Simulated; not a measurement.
# Predicting a coupling of Ta2Co4O9 from a short series in U

How does one exchange coupling of Ta2Co4O9 follow the Hubbard U? One row of the series is withheld as a test of the fit.

Method: PBEsol with U = 3.5 eV on Co d; plane-wave spin-polarised DFT, collinear, default PAW files, exchange couplings from one run's states.

In doubt: couplings from runs with rigid moments are approximate, which bears on exchange couplings and what follows from them; warnings of the run leave room for a lower electronic state (in some of the runs), so energies may not be the lowest and differences between runs may mislead.

## 1. The starting structure

It takes space group P-3c1 (No. 165, trigonal). The conventional cell has a = 5.208 Å, b = 5.208 Å, c = 14.315 Å, α = 90.00°, β = 90.00°, γ = 120.00°. Ta has 6 O at 1.92 to 2.14 Å nearest. Nearest to Co lie 6 O at 2.08 to 2.18 Å. Co has 6 O at 2.04 to 2.26 Å nearest. Nearest to O lie 2 Co at 2.04 Å and 2 Ta at 2.14 Å. Nearest to O lie 1 Ta at 1.92 Å and 3 Co at 2.08 to 2.26 Å. Farther neighbours and most contacts between anions are not listed.

## 2. The reference run

File input.yaml:

```yaml
crystal:
  lattice:
    - [5.2079302761, 0.0, 0.0]
    - [-2.6039651381, 4.5101999203, 0.0]
    - [0.0, 0.0, 14.314736]
  atoms:
    - { symbol: Ta, position: [0.0, 0.0, 0.643287] }
    - { symbol: Ta, position: [0.0, 0.0, 0.856713] }
    - { symbol: Ta, position: [0.0, 0.0, 0.143287] }
    - { symbol: Ta, position: [0.0, 0.0, 0.356713] }
    - { symbol: Co, position: [0.33333333, 0.66666667, 0.514615], spin: 2.6 }
    - { symbol: Co, position: [0.33333333, 0.66666667, 0.808344], spin: -2.5 }
    - { symbol: Co, position: [0.33333333, 0.66666667, 0.308344], spin: -2.5 }
    - { symbol: Co, position: [0.33333333, 0.66666667, 0.014615], spin: 2.6 }
    - { symbol: Co, position: [0.66666667, 0.33333333, 0.691656], spin: -2.5 }
    - { symbol: Co, position: [0.66666667, 0.33333333, 0.191656], spin: -2.5 }
    - { symbol: Co, position: [0.66666667, 0.33333333, 0.485385], spin: 2.6 }
    - { symbol: Co, position: [0.66666667, 0.33333333, 0.985385], spin: 2.6 }
    - { symbol: O, position: [0.0, 0.712293, 0.25] }
    - { symbol: O, position: [0.021642, 0.679997, 0.915531] }
    - { symbol: O, position: [0.320003, 0.978358, 0.415531] }
    - { symbol: O, position: [0.0, 0.287707, 0.75] }
    - { symbol: O, position: [0.021642, 0.341645, 0.415531] }
    - { symbol: O, position: [0.320003, 0.341645, 0.915531] }
    - { symbol: O, position: [0.287707, 0.287707, 0.25] }
    - { symbol: O, position: [0.341645, 0.320003, 0.584469] }
    - { symbol: O, position: [0.658355, 0.978358, 0.915531] }
    - { symbol: O, position: [0.287707, 0.0, 0.75] }
    - { symbol: O, position: [0.341645, 0.021642, 0.084469] }
    - { symbol: O, position: [0.658355, 0.679997, 0.415531] }
    - { symbol: O, position: [0.712293, 0.712293, 0.75] }
    - { symbol: O, position: [0.679997, 0.658355, 0.084469] }
    - { symbol: O, position: [0.978358, 0.658355, 0.584469] }
    - { symbol: O, position: [0.679997, 0.021642, 0.584469] }
    - { symbol: O, position: [0.712293, 0.0, 0.25] }
    - { symbol: O, position: [0.978358, 0.320003, 0.084469] }
magnetization:
  spin_polarized: true
kpoints:
  mp_grid: { grid: [8, 8, 2] }
  band_path:
    path:
      - [0.0, 0.0, 0.0]
      - [0.5, 0.0, 0.0]
      - [0.5, 0.5, 0.0]
      - [0.0, 0.0, 0.0]
      - [0.0, 0.0, 0.5]
      - [0.5, 0.5, 0.5]
      - [0.0, 0.5, 0.0]
    npoints: 11
hamiltonian:
  xc: pbesol
  hubbard:
    sites: [{ species: Co, l: d, u_eff: 3.5, starting_ns: occupation_matrices }]
    projectors: ortho-atomic
scf:
  occupations: { method: fermi_dirac, width: 0.1 }
  lower_state_search: "off"
output:
  write_bands: true
  eigenstates:
    nscf_kmesh: { grid: [8, 8, 4] }
    top_band: c222
    exchange_couplings: { magnetic: [{ species: Co }], moments: rigid }
checkpoint:
  read: ground.run
```

Command:

```console
$ dft run input.yaml --threads 32 --pin off --max-ram 92160MiB --backend cuda --events-out ev --progress --plain --runs-dir out --max-vram 78GiB
```

Numbers of over 12 decimals in the logs are rounded to 6 here.

Log:

```text
Warning: checkpoint.read: this deck types DFT+U occupations (hamiltonian.hubbard.sites[].starting_ns) that are not shown to be those of the saved run. The run lays them and its moments on the saved charge alone, without the saved matrices and orbitals. Where it can, it adopts starting moments for atoms that the deck gives none. It can end on another state than the saved one. A deck that types no starting_ns takes the saved state as far as its other differences allow
[...]
k-point 19 ↓: bands = ["-85.2730", "-85.2730", "-85.2730", "-85.2730", "-82.1799", "-82.1799", "-82.1796", "-82.1796", "-57.6552", "-57.6552", "-57.6432", "-57.6432", "-49.0959", "-49.0959", "-49.0958", "-49.0958", "-48.4779", "-48.4779", "-48.4769", "-48.4769", "-48.4765", "-48.4765", "-48.4755", "-48.4755", "-45.8568", "-45.8568", "-45.8565", "-45.8565", "-45.5548", "-45.5548", "-45.5477", "-45.5477", "-45.5454", [...]
Occupation matrices written to <dir>
[key lines of the parts left out:]
SCF converged after 13 iterations
```

It took 17 s on 1 × NVIDIA GB200 with 32 threads of Arm Neoverse V2, shared host; peak memory 3.9 GiB; 3.6 min of CPU time.

The state is antiferromagnetic, the couplings are taken by the formula for rigid moments, and E = −Σ J_ij e_i·e_j over ordered pairs of unit vectors. The series follows the Co–Co pairs at 3.93 Å that are the strongest in this run. The other runs read the same saved state with another U_eff and converge it again.

## 3. The series

| U (eV) | J (meV) | mean-field temperature (K) | largest moment (μB) | cheapest rotation on the mesh | gap |
| --- | --- | --- | --- | --- | --- |
| 0 | -2.529 | 183 | 2.42 | negative | none |
| 2.1 | ? | ? | ? | ? | ? |
| 3.5 | -1.179 | 51.2 | 2.56 | negative | open |
| 4.9 | -0.9128 | 39.4 | 2.59 | negative | open |

The cheapest rotation is the lowest energy of a small turn of the moments; a negative one marks a state that is not the lowest by its couplings. Wanted: J at U = 2.1 eV.

## 4. The fit

As a first guess: antiferromagnetic exchange by virtual hops, direct or through an anion, goes as t²/(U + Δ) in its simplest form, with a hopping t and an offset Δ that U does not change. Then 1/|J| is a straight line in U: 1/|J| = a + b U.

| x = U | y = 1/\|J\| | x − x̄ | y − ȳ | fit |
| --- | --- | --- | --- | --- |
| 0 | 0.3954 | -2.80 | -0.384 | 0.3869 |
| 3.5 | 0.8482 | 0.700 | 0.0685 | 0.8779 |
| 4.9 | 1.096 | 2.1 | 0.316 | 1.074 |

With x̄ = 2.800 and ȳ = 0.7797, least squares gives b = Σ(x − x̄)(y − ȳ)/Σ(x − x̄)² = 0.1403 and a = ȳ − b x̄ = 0.3869. At x = 2.1 the line gives y = 0.6815, so J = -1.47 meV.

## 5. Results

```
J predicted by the fit                     : -1.47 meV
J of the withheld run                      : -1.40 meV
mean-field temperature of the withheld run : 59.5 K
largest moment of the withheld run         : 2.52 μB
its cheapest rotation and gap              : negative, open
```

What this shows: The fit predicts -1.47 meV, and the withheld run gave -1.40 meV: a miss of 4.6 %. The line holds the rows used within 4 % of J. No offset Δ is read from this fit. In 4 of the 4 runs the program gave no Tyablikov temperature (state not lowest). In every row the state is not the lowest by its own couplings, so another order may lie lower. At 0 another pair is stronger than the one followed. Where the cheapest rotation is negative the state is not the lowest by its own couplings, or nearly so, and the mean-field temperature can be that of another order; the fit is made on J alone.

Caveats: Couplings at rigid moments can miss size and sign. Temperatures are mean-field values for classical spins, which lie above the model's own transition. Against total energies, these couplings put the other orders at 2.3 meV («antiferro +−−−+−++», self-consistent 1.3), 3.1 meV («antiferro +−−++−+−», self-consistent 2.2), 2.6 meV («antiferro ++−−++−−», self-consistent 3.0) and 9.6 meV («ferro ++++++++», self-consistent 4.9) a magnetic atom above «antiferro +−−+−−++» (free energies at a smearing of 0.1 eV; pairs out to 6.0 Å, the last 1 Å of which moves the sums by up to 2.4 meV; q in fractions of the reciprocal vectors of the smallest cell). The cell is a computed entry of a database, at its computed volume; whether it is the phase that this substance takes at low temperature was not checked, so the results belong to this structure alone. The program's own search for lower states was off in the run that this rests on.

[Logs and program files are shortened in this print: banners, set-up blocks, solver, clock and traceback lines can be left out without a mark of their own.]

[Logs are printed without paths, hosts, clocks, repeated set-up lines and the standing remarks that a program may print on its own settings, such as how far it seeks lower states.]

[Hosts, paths, dates, database ids (printed as entryN), source tags and the programs' standing remarks are cut or masked in the printed files.]

[Where a cell is said to come from a database of computed structures, the database is the Materials Project.]
